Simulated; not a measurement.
# ZnO (zincite, P6_3mc): ε∞ across the axis, mean against k divisions along a1, fitted and tested on a withheld row

System: ZnO (zincite, P6_3mc), 2 O and 2 Zn in the cell. Cell as run: a = 3.187, b = 3.187, c = 5.152 Å, angles 90.0, 90.0, 120.0°, 4 atoms. From the study “ZnO (zincite, P6_3mc): the dielectric response against the k mesh”.

Method: DFT LDA, scalar-relativistic, plane waves, PAW; PAW set soft_1. Settings shared by all rows: cutoff 420 eV. The highest mode without the field stays within 1 cm⁻¹ of its last value from 4 divisions on. The PAW files were made for PBE; the program adapts parts of them to the functional of the run, but their partial waves stay those of PBE, an approximation that was not tested in this session. Only the zone centre was solved, so an instability at another wavevector cannot show here.

One cell throughout; the field response is solved on the k mesh of the run itself. The axis is the Cartesian z axis of the cell.

The table, with one value held back:

```
k divisions along a1  ε∞ across the axis, mean
                   4                    4.4490
                   6                         ?
                   8                    4.8873
                  10                    4.9565
                  12                    5.0010
                  14                    5.0273
                  16                    5.0429
```

Q: Choose a law, fit it, and give the withheld ε∞ across the axis, mean (k divisions along a1 = 6).

**Law.** In an insulator the error of a k mesh falls about exponentially with the number of divisions N, so ε∞ is a straight line in u = exp(−N/N₀); trying N₀ in steps of 0.1 on the rows given, the residuals are least at N₀ = 4.1. Only rows from 6 divisions up are used. In symbols, ε∞ = c0 + c1 u.

**Fit.** Least squares on 5 rows: the means are 0.0671988 for u and 4.983 for the value; the sums about the means are Sxx = 0.00958468 and Sxy = -0.0122803. So c1 = Sxy/Sxx = -1.28124 and c0 = 4.983 − c1 × 0.0671988 = 5.0691.

```
k divisions along a1  computed      fit  computed − fit
                   8    4.8873  4.88704         0.00026
                  10    4.9565  4.95732        -0.00082
                  12    5.0010  5.00047         0.00053
                  14    5.0273  5.02696         0.00034
                  16    5.0429  5.04323        -0.00033
```

The intercept, 5.0691, is this law's estimate for an infinitely dense mesh; one exponential need not hold in the tail.

**Prediction.** At k divisions along a1 = 6 the law predicts 4.77257. The computed value is 4.7496, 0.02297 below the prediction (0.5 % of it). The row lies beyond the fitted rows, so this is an extrapolation. The miss is 46 times the rms residual of the fit, 0.00050.

So the prediction fails: the law follows the fitted rows but not this one.

Wall times in the study that this comes from, which may hold more runs than are used here (LDA, ZnO, 4 atoms, cutoff 420 eV), all on 8 threads of Arm Neoverse N1, shared host:

| run | k-mesh | runs | wall time |
| --- | --- | --- | --- |
| cell relaxation | 9×9×6 | 2 | 3.4 to 11 s each |
| DFPT phonons | 4×4×3 | 1 | 6.4 s |
| DFPT phonons | 6×6×4 | 1 | 13 s |
| DFPT phonons | 8×8×5 | 1 | 25 s |
| DFPT phonons | 10×10×7 | 1 | 52 s |
| DFPT phonons | 12×12×8 | 1 | 83 s |
| DFPT phonons | 14×14×9 | 1 | 2.1 min |
| DFPT phonons | 16×16×11 | 1 | 3.3 min |

[Logs are printed without paths, hosts, clocks, repeated set-up lines and the standing remarks that a program may print on its own settings, such as how far it seeks lower states.]

[Hosts, paths, dates, database ids (printed as entryN), source tags and the programs' standing remarks are cut or masked in the printed files.]
